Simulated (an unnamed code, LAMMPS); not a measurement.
# Site preference of a vacancy of O in amorphous 42Ga2O3-58Al2O3 (mol %) (95 atoms): runs compared

Aim: make a vacancy of O at several sites of amorphous 42Ga2O3-58Al2O3 (mol %) (95 atoms), relax each, and compare their energies.

Computed with the unnamed code: Kohn-Sham DFT, PBE, PAW (set soft_2), plane waves.

### Step 1. The cell as built

The cell holds 95 atoms: 16 Ga, 22 Al and 57 O. Cell: a = 9.861 Å, b = 9.861 Å, c = 9.861 Å, α = 90.0°, β = 90.0°, γ = 90.0°. 95 atoms (16 Fe, 22 Al, 57 O) placed at random at 3.62 g/cm³, melted at 5000 K for 10 ps at fixed volume with the Morse and Coulomb pair potential with partial charges (Pedone, Malavasi, Menziani, Cormack and Segre, J. Phys. Chem. B 110, 11780 (2006)). Quenched from 5000 K to 300 K at 100 K/ps and fixed volume, held 10 ps at zero pressure, then minimised at fixed cell. Then Fe was replaced by Ga and the cell scaled by 1.006 (the potential has no terms for the new elements, so the cell is a start for a DFT relaxation).

What the set-up can't give: The quench rate of 100 K/ps is many orders above laboratory rates, so the cell is likely richer in defects and strain than a real sample. The network of bonds at the start is that of the classical potential that made the cell, and needn't be the one that DFT or experiment would give. Only the Γ point is sampled, in a cell whose shortest periodic width is 10 Å.

### Step 2. The reference run

The reference is a single point at the end of the relaxation.

Every defect cell starts from the geometry of this run and is relaxed in the fixed cell.

Its input, with most atom lines left out:

```yaml
crystal:
  lattice:
    - [9.86095, 0.0, 0.0]
    - [0.0, 9.86095, 0.0]
    - [0.0, 0.0, 9.86095]
  atoms:
    - { symbol: Ga, position: [0.78888, 0.43452, 0.6734] }
    - { symbol: Ga, position: [0.61265, 0.57055, 0.83113] }
    - { symbol: Ga, position: [0.03489, 0.44408, 0.98125] }
    - { symbol: Ga, position: [0.55937, 0.73678, 0.57272] }
    - { symbol: Ga, position: [0.33429, 0.5704, 0.05526] }
    - { symbol: Ga, position: [0.33793, 0.53489, 0.52778] }
    - { symbol: Ga, position: [0.13324, 0.77082, 0.42094] }
    [... atom lines 8 to 95 left out ...]
kpoints:
  mp_grid: { grid: [1, 1, 1] }
hamiltonian:
  xc: pbe
scf:
  occupations: { method: fixed }
output:
  forces: true
  stress: true
  populations: true
  dos:
    method: { smearing: { sigma: 0.15 } }
    de: 0.1
    projected: { site_lists: { Al: [Al], Ga: [Ga], O: [O] } }
  eigenvalues: true
  write_density: true
  write_potential: true
  volumetric_format: npy
```

- free energy per atom: -1102.9377 eV/atom
- r.m.s. force component: 0.00917 eV/Å
- pressure: 8.48 GPa

Filled and empty levels are parted by 3.17 eV (at Γ alone); a semilocal functional tends to put such gaps too low. In a disordered cell it changes from sample to sample, and tail or defect levels can set it.

### Step 3. The runs

Each row is one run, on 4 threads of Intel Xeon Platinum 8559C (Emerald Rapids), shared host. The free energy is the program's total, comparable only between runs with the same functional, potentials and atoms.

| run | atoms | outcome | ionic steps, all passes | free energy (eV) | time | host memory (GiB) |
| --- | --- | --- | --- | --- | --- | --- |
| Single point at the start | 95 | converged | - | -104775.891 | 8.3 s | 1.4 |
| Relaxation | 95 | converged | 14 | -104779.080 | 74 s | 1.4 |
| Single point at the relaxed geometry | 95 | converged | - | -104779.080 | 11 s | 1.5 |
| Vacancy of O, site O56 | 94 | converged | 8 | -104208.844 | 1.9 min | 2.4 |
| Vacancy of O, site O92 | 94 | converged | 16 | -104208.715 | 3.7 min | 2.4 |
| Vacancy of O, site O82 | 94 | converged | 8 | -104209.883 | 1.8 min | 2.4 |
| Vacancy of O, site O57 | 94 | converged | 20 | -104210.940 | 4.1 min | 2.4 |
| Vacancy of O, site O45 | 94 | converged | 14 | -104209.824 | 2.7 min | 2.4 |
| Vacancy of O, site O49 | 94 | converged | 8 | -104209.209 | 91 s | 2.3 |

In some runs the program notes that starting moments were not kept.

The surroundings of site O57, the cheapest one, after relaxation: 12 atoms, nearest first, with positions taken from that point. Atoms keep their numbers of the cell before the removal, where the removed atom was number 57.

| atom | x | y | z | distance (Å) | bonds |
| --- | --- | --- | --- | --- | --- |
| Al35 | 0.01 | -1.24 | 1.00 | 1.59 | 4 |
| Ga9 | 1.38 | -0.56 | -0.93 | 1.76 | 3 |
| Ga5 | -0.33 | 1.95 | -0.63 | 2.08 | 5 |
| O54 | -1.88 | 1.01 | -0.05 | 2.14 | 3 |
| O45 | -0.19 | -0.02 | 2.31 | 2.32 | 4 |
| O41 | 1.69 | 1.35 | -1.13 | 2.44 | 4 |
| O60 | -1.30 | -2.16 | 0.19 | 2.53 | 3 |
| O49 | -0.50 | 1.31 | -2.47 | 2.84 | 3 |
| O87 | 0.72 | 2.72 | 0.80 | 2.92 | 3 |
| O94 | 1.59 | -2.15 | 1.20 | 2.93 | 3 |
| Al27 | -2.30 | 0.91 | 1.67 | 2.99 | 5 |
| O71 | 0.72 | -1.25 | -2.68 | 3.04 | 3 |

The column of bonds counts only the pairs O-Al within 2.48 Å, O-Ga within 2.48 Å; other neighbours, such as metal atoms beside each other in a compound, aren't counted, and periodic images can show an atom twice.

### Step 4. The sites compared

All these cells hold the same atoms, so their energies can be compared with no chemical potential.

| site | neighbours | mean distance (Å) | atoms within 6 Å | energy over the best site (eV) | before relaxation (eV) | gain on relaxing (eV) |
| --- | --- | --- | --- | --- | --- | --- |
| O57 | AlGa2 | 1.86 | 87 | 0.00 | 0.00 | 1.31 |
| O82 | AlGa2 | 1.88 | 92 | 1.06 | 0.32 | 0.57 |
| O45 | Al3Ga | 1.98 | 90 | 1.12 | 0.74 | 0.93 |
| O49 | Al2Ga | 1.82 | 87 | 1.73 | 0.95 | 0.53 |
| O56 | Al3 | 1.80 | 87 | 2.10 | 1.36 | 0.57 |
| O92 | Al5 | 2.02 | 93 | 2.22 | 1.34 | 0.43 |

Neighbours are those of the relaxed host within 2.38 Å (O-Al), 2.48 Å (O-Ga); other pairs aren't counted.

### Step 5. What came out

The cheapest site is O57 (3 neighbours, AlGa2); the dearest, O92 (5 neighbours, Al5), costs 2.2 eV more. By coordination the energies over the best site are 0.00 to 2.10 eV with 3 neighbours, 1.12 eV with 4 neighbours and 2.22 eV with 5 neighbours. Relaxation gains 0.43 to 1.3 eV and leaves the best site the same.

Caveats: Defects are neutral and interact with their images. The reference ran with fixed occupations, but 6 of the 6 defect cells with fermi-dirac smearing of 0.025 eV, spin polarised. In a disordered cell the relaxation can also rearrange atoms far from the site. In the spin-polarised runs the search for a state of lower energy was switched off. Only 6 of the 57 O sites were tried; unless symmetry makes the others alike to these, a cheaper one may exist. The pressure of 8.5 GPa means that a free cell would grow at this level.

The DFT runs together took 17 min of wall time.

[Logs are printed without paths, hosts, clocks, repeated set-up lines and the standing remarks that a program may print on its own settings, such as how far it seeks lower states.]

[Hosts, paths, dates, database ids (printed as entryN), source tags and the programs' standing remarks are cut or masked in the printed files.]
